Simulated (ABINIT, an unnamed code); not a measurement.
# Quasiparticle gap of RbCaH3 (Pm-3m) in ABINIT, part 2 of 2

Aim: the G0W0 gap of RbCaH3 (Pm-3m) on LDA, step by step.

ABINIT 10.8.3.22 (patched build); LDA and many-body steps on it, plane waves. Known limits of the many-body steps: not at the basis limit; no spin-orbit coupling; coarse k mesh.

So far. Step 2 (Ground state): The gap is direct, at (0.500, 0.500, 0.000). Step 3 (Empty states on the mesh, 2×2×2 mesh, 61 bands): On this mesh the gap is 2.932 eV.

**4. Screening, 2×2×2 mesh, 57 bands, screening to 98 eV**

The RPA dielectric matrix is built and inverted for each q.

This step: RPA screening on LDA, plane waves, norm-conserving pseudopotentials.

Contents of run.abi:

```
acell 3*1.0 Angstrom
rprim 
  4.547000000000 0.000000000000 0.000000000000
  0.000000000000 4.547000000000 0.000000000000
  0.000000000000 0.000000000000 4.547000000000
ntypat 3
znucl 37 20 1
natom 5
typat 1 2 3 3 3
xred 
  0.000000000000 0.000000000000 0.000000000000
  0.500000000000 0.500000000000 0.500000000000
  0.000000000000 0.500000000000 0.500000000000
  0.500000000000 0.000000000000 0.500000000000
  0.500000000000 0.500000000000 0.000000000000
pp_dirpath "pseudos"
pseudos "Rb.upf, Ca.upf, H.upf"
ecut 31
ngkpt 2 2 2
nshiftk 1
shiftk 0 0 0
kptopt 1
chksymbreak 0
istwfk *1
occopt 1
irdwfk 1
optdriver 3
nband 57
ecuteps 3.6
inclvkb 2
awtr 1
symchi 1
indata_prefix "in"
outdata_prefix "out"
tmpdata_prefix "tmp"
```

The run is started by

```bash
$ abinit run.abi > log
```

Numbers of over 12 decimals in the logs are rounded to 6 here.

Output:

```text
.Version 10.8.3.22 of ABINIT. v10.8.2 released Aug 2026.

 Symmetries : space group Pm -3 m (#221); Bravais cP (primitive cubic)
[... echo of the input left out ...]
== DATASET  1 ==================================================================
-   mpi_nproc: 1, omp_nthreads: -1 (-1 if OMP is not activated)

--- !DatasetInfo
iteration_state: {dtset: 1, }
dimensions: {natom: 5, nkpt: 4, mband: 57, nsppol: 1, nspinor: 1, nspden: 1, mpw: 5248, }
cutoff_energies: {ecut:  31.0, pawecutdg:  -1.0, }
electrons: {nelect:   2.20000000E+01, charge:   0.00000000E+00, occopt:   1.00000000E+00, tsmear:   1.00000000E-02, }

 SCREENING: Calculation of the susceptibility and dielectric matrices

 Based on a program developped by R.W. Godby, V. Olevano, G. Onida, and L. Reining.
 Incorporated in ABINIT by V. Olevano, G.-M. Rignanese, and M. Torrent.
.Using double precision arithmetic ; gwpc =  8

[... cell and pseudopotentials left out ...]
--------------------------------------------------------------------------------

 ==== K-mesh for the wavefunctions ====
 Number of points in the irreducible wedge :     4
[... list of points left out ...]
 Together with 48 symmetry operations and time-reversal symmetry
 yields     8 points in the full Brillouin Zone.

 ==== Q-mesh for the screening function ====
 Number of points in the irreducible wedge :     4
[... list of points left out ...]
 Together with 48 symmetry operations and time-reversal symmetry
 yields     8 points in the full Brillouin Zone.

 setmesh: FFT mesh size selected  =    30x   30x   30
          total number of points  =        27000

 vcoul_init : cutoff-mode = AUXILIARY_FUNCTION
 q-points for optical limit:   1
     1)      0.000010    0.000020    0.000030

- screening: taking advantage of time-reversal symmetry
- Maximum band index for partially occupied states nbvw = 11
- Remaining bands to be divided among processors   nbcw = 46
- Number of bands treated by each node ~46

 Number of electrons calculated from density =   22.0000; Expected =   22.0000
 average of density, n =  0.034678
 r_s =    1.9023
 omega_plasma =   17.9631 [eV]

 calculating chi0 at frequencies [eV] :
  1    0.000000E+00    0.000000E+00
  2    0.000000E+00    1.796310E+01

--------------------------------------------------------------------------------
  q-point number  1        q = ( 0.000000, 0.000000, 0.000000) [r.l.u.]
--------------------------------------------------------------------------------
[... chi0 elements left out ...]
 For q-point:  0.000010 0.000020 0.000030
  dielectric constant =   3.7974
  dielectric constant without local fields =   4.2869

  Average fulfillment of the sum rule on Im[epsilon] for q-point    1 :     58.26  [%]
[... wings left out ...]
  q-point number  2        q = ( 0.500000, 0.000000, 0.000000) [r.l.u.]
--------------------------------------------------------------------------------
[... chi0 elements left out ...]
  Average fulfillment of the sum rule on Im[epsilon] for q-point    2 :     68.58  [%]

 [... 2 further q-points ...]
```

Numbers from this step:

* ε∞ with local fields, on this mesh, along the program's q direction: 3.797
* the same without local fields: 4.287
* plasma frequency: 17.96 eV
* plane waves in the screening matrix: 203

Local fields lower ε∞ by 11 %. On a Γ-centred mesh this coarse the value itself is usually too large, while a short band sum pulls it down.

**5. Self-energy, 2×2×2 mesh, 57 bands, screening to 98 eV**

The self-energy is evaluated for the states that the input lists, and the levels follow from it, in one-shot runs by the linearised quasiparticle equation.

This step: G0W0 on LDA, plane waves, norm-conserving pseudopotentials.

Edit run.abi of step 4 so:

```diff
@@ -26,8 +26,17 @@
 irdwfk 1
-optdriver 3
+optdriver 4
 nband 57
+gwcalctyp 0
+ecutsigx 31
+symsigma 1
+nkptgw 2
+kptgw 
+  0.5000000000 0.5000000000 0.0000000000
+  0.0000000000 0.0000000000 0.0000000000
+bdgw 
+  10 14
+  10 14
 ecuteps 3.6
-inclvkb 2
-awtr 1
-symchi 1
+irdscr 1
+ppmodel 1
 indata_prefix "in"
```

The run is started by

```bash
$ abinit run.abi > log
```

Output:

```text
.Version 10.8.3.22 of ABINIT. v10.8.2 released Aug 2026.

 Symmetries : space group Pm -3 m (#221); Bravais cP (primitive cubic)
[... echo of the input left out ...]
== DATASET  1 ==================================================================
-   mpi_nproc: 1, omp_nthreads: -1 (-1 if OMP is not activated)

--- !DatasetInfo
iteration_state: {dtset: 1, }
dimensions: {natom: 5, nkpt: 4, mband: 57, nsppol: 1, nspinor: 1, nspden: 1, mpw: 5248, }
cutoff_energies: {ecut:  31.0, pawecutdg:  -1.0, }
electrons: {nelect:   2.20000000E+01, charge:   0.00000000E+00, occopt:   1.00000000E+00, tsmear:   1.00000000E-02, }

 SIGMA: Calculation of the GW corrections

 Based on a program developped by R.W. Godby, V. Olevano, G. Onida, and L. Reining.
 Incorporated in ABINIT by V. Olevano, G.-M. Rignanese, and M. Torrent.
.Using double precision arithmetic ; gwpc =  8

[... cell and pseudopotentials left out ...]
--------------------------------------------------------------------------------

 ==== K-mesh for the wavefunctions ====
 Number of points in the irreducible wedge :     4
[... list of points left out ...]
 Together with 48 symmetry operations and time-reversal symmetry
 yields     8 points in the full Brillouin Zone.

 ==== Q-mesh for screening function ====
 Number of points in the irreducible wedge :     4
[... list of points left out ...]
 Together with 48 symmetry operations and time-reversal symmetry
 yields     8 points in the full Brillouin Zone.

 vcoul_init : cutoff-mode = AUXILIARY_FUNCTION
 q-points for optical limit:   1
     1)      0.000010    0.000020    0.000030
 setmesh: FFT mesh size selected  =    45x   45x   45
          total number of points  =        91125

 Number of electrons calculated from density =   22.0000; Expected =   22.0000
 average of density, n =  0.034678
 r_s =    1.9023
 omega_plasma =   17.9631 [eV]

 === KS Band Gaps ===
  >>>> For spin  1
   Minimum direct gap =   2.9320 [eV], located at k-point      :   0.5000  0.5000  0.0000
   Fundamental gap    =   2.9320 [eV], Top of valence bands at :   0.5000  0.5000  0.0000
                                       Bottom of conduction at :   0.5000  0.5000  0.0000
 SIGMA fundamental parameters:
 PLASMON POLE MODEL  1
 number of plane-waves for SigmaX                 5185
 number of plane-waves for SigmaC and W            203
 number of plane-waves for wavefunctions          5185
 number of bands                                    57
 number of independent spin polarizations            1
 number of spinorial components                      1
 number of k-points in IBZ                           4
 number of q-points in IBZ                           4
 number of symmetry operations                      48
 number of k-points in BZ                            8
 number of q-points in BZ                            8
 number of frequencies for dSigma/dE                 9
 frequency step for dSigma/dE [eV]                0.25
 number of omega for Sigma on real axis              0
 max omega for Sigma on real axis  [eV]           0.00
 zcut for avoiding poles [eV]                     0.10

 EPSILON^-1 parameters (SCR file):
 dimension of the eps^-1 matrix on file            203
 dimension of the eps^-1 matrix used               203
 number of plane-waves for wavefunctions          5185
 number of bands                                    57
 number of q-points in IBZ                           4
 number of frequencies                               2
 number of real frequencies                          1
 number of imag frequencies                          1

 matrix elements of self-energy operator (all in [eV])

 Perturbative Calculation

--- !SelfEnergy_ee
iteration_state: {dtset: 1, }
kpoint     : [   0.500,    0.500,    0.000, ]
spin       : 1
KS_gap     :    2.932
QP_gap     :    5.349
Delta_QP_KS:    2.417
data: !SigmaeeData |
     Band     E0 <VxcDFT>   SigX SigC(E0)      Z dSigC/dE  Sig(E)    E-E0       E
       10  -0.178 -10.559 -14.030   2.247   0.779  -0.284 -11.513  -0.953  -1.131
       11  -0.178 -10.559 -14.030   2.247   0.779  -0.284 -11.513  -0.953  -1.131
       12   2.754  -8.603  -3.729  -3.096   0.823  -0.215  -7.139   1.464   4.218
       13   4.654 -11.039  -4.859  -3.501   0.804  -0.243  -8.885   2.154   6.808
       14   4.654 -11.039  -4.859  -3.501   0.804  -0.243  -8.885   2.154   6.808

--- !SelfEnergy_ee
iteration_state: {dtset: 1, }
kpoint     : [   0.000,    0.000,    0.000, ]
spin       : 1
KS_gap     :    6.262
QP_gap     :    9.591
Delta_QP_KS:    3.329
data: !SigmaeeData |
     Band     E0 <VxcDFT>   SigX SigC(E0)      Z dSigC/dE  Sig(E)    E-E0       E
       10  -0.543 -10.628 -13.684   2.142   0.775  -0.290 -11.337  -0.709  -1.252
       11  -0.543 -10.628 -13.684   2.142   0.775  -0.290 -11.337  -0.709  -1.252
       12   5.719 -13.158  -5.920  -3.887   0.782  -0.279 -10.538   2.620   8.339
       13   5.719 -13.158  -5.920  -3.887   0.782  -0.279 -10.538   2.620   8.339
       14   5.719 -13.158  -5.920  -3.887   0.782  -0.279 -10.538   2.620   8.339

== END DATASET(S) ==============================================================
================================================================================

 -outvars: echo values of variables after computation  --------
           etotal      0.0000000000E+00
            nband          57
             nkpt           4
          spgroup         221
 [... the other variables as echoed above ...]

 Calculation completed.
```

This step gave:

```yaml
g0w0_gap_on_the_points_computed: 5.349 eV
starting_gap_on_the_mesh: 2.932 eV
k_of_the_valence_top: 0.5, 0.5, 0
k_of_the_conduction_bottom: 0.5, 0.5, 0
z_at_the_valence_top: 0.779
z_at_the_conduction_bottom: 0.823
least_direct_g0w0_gap_on_the_computed_points: 5.349 eV
```

The gap on the mesh goes from 2.93 eV to 5.35 eV, a correction of +2.42 eV.

Limits: finite bands, cutoff and mesh; no spin-orbit coupling; coarse k mesh. v1 is the top filled band, c1 the lowest empty one. The levels before and after the correction (eV, zero at the valence-band top of each column):

```
           conduction bottom  valence top
Kohn-Sham               2.93         0.00
     G0W0               5.35         0.00
```

```
                       level  energy (eV)
Kohn-Sham  (0.5 0.5 0) v2-v1        0.000
Kohn-Sham     (0.5 0.5 0) c1        2.932
Kohn-Sham  (0.5 0.5 0) c2-c3        4.832
     G0W0  (0.5 0.5 0) v2-v1        0.000
     G0W0     (0.5 0.5 0) c1        5.349
     G0W0  (0.5 0.5 0) c2-c3        7.939
```

**7. Summary of results**

```
LDA gap              : 2.93 eV, direct
G0W0 gap on the mesh : 5.35 eV
GW settings          : 2×2×2 mesh, 57 bands, screening to 98 eV, Godby-Needs plasmon pole
known limits         : not at the basis limit; no spin-orbit coupling; coarse k mesh
```

**Reading.** G0W0 moves the gap on the mesh from 2.93 eV to 5.35 eV (+2.42 eV), with Z of 0.78 and 0.82 at the edges. Local fields lower the RPA ε∞ on this mesh from 4.29 to 3.80; a Γ-centred mesh this coarse tends to raise both, most where the direct gap is narrow, while a short band sum lowers them. Only 2 of the mesh's irreducible points were corrected, so a valley elsewhere could overtake. Bands and cutoff are finite, so the gap is not at the basis limit. The miss can reach some tenths of an eV and take either sign; the mesh is an error of its own. In the G0W0 run levels were corrected at 2 k points alone, so a gap called «on the mesh» is the least over those, and an edge elsewhere would be missed. The 2×2×2 mesh is coarse for this cell, which bears on the long-range parts of exchange and screening. This is the ideal cubic cell; many perovskites, halides above all, are cubic only on average, and local tilts or off-centring can widen the gap. The many-body steps are scalar-relativistic: spin-orbit coupling is not in them.

[Paths, hosts, dates, memory and timing lines, banners, echoed tables and standing remarks are left out of the program output.]

[Logs are printed without paths, hosts, clocks, repeated set-up lines and the standing remarks that a program may print on its own settings, such as how far it seeks lower states.]

[Runs of the session that timed out or met a known fault of the program may be left out.]

[Hosts, paths, dates, database ids (printed as entryN), source tags and the programs' standing remarks are cut or masked in the printed files.]

[G0W0 gaps are taken among the corrected bands and points alone; a level outside them can change the order at an edge.]

[Where the unnamed code stands beside ABINIT at settings called matched, ABINIT's density can come from a denser mesh and the files from another edition; pairs whose starting gaps differed by over 0.03 eV were left out, so agreement reads better than it is.]
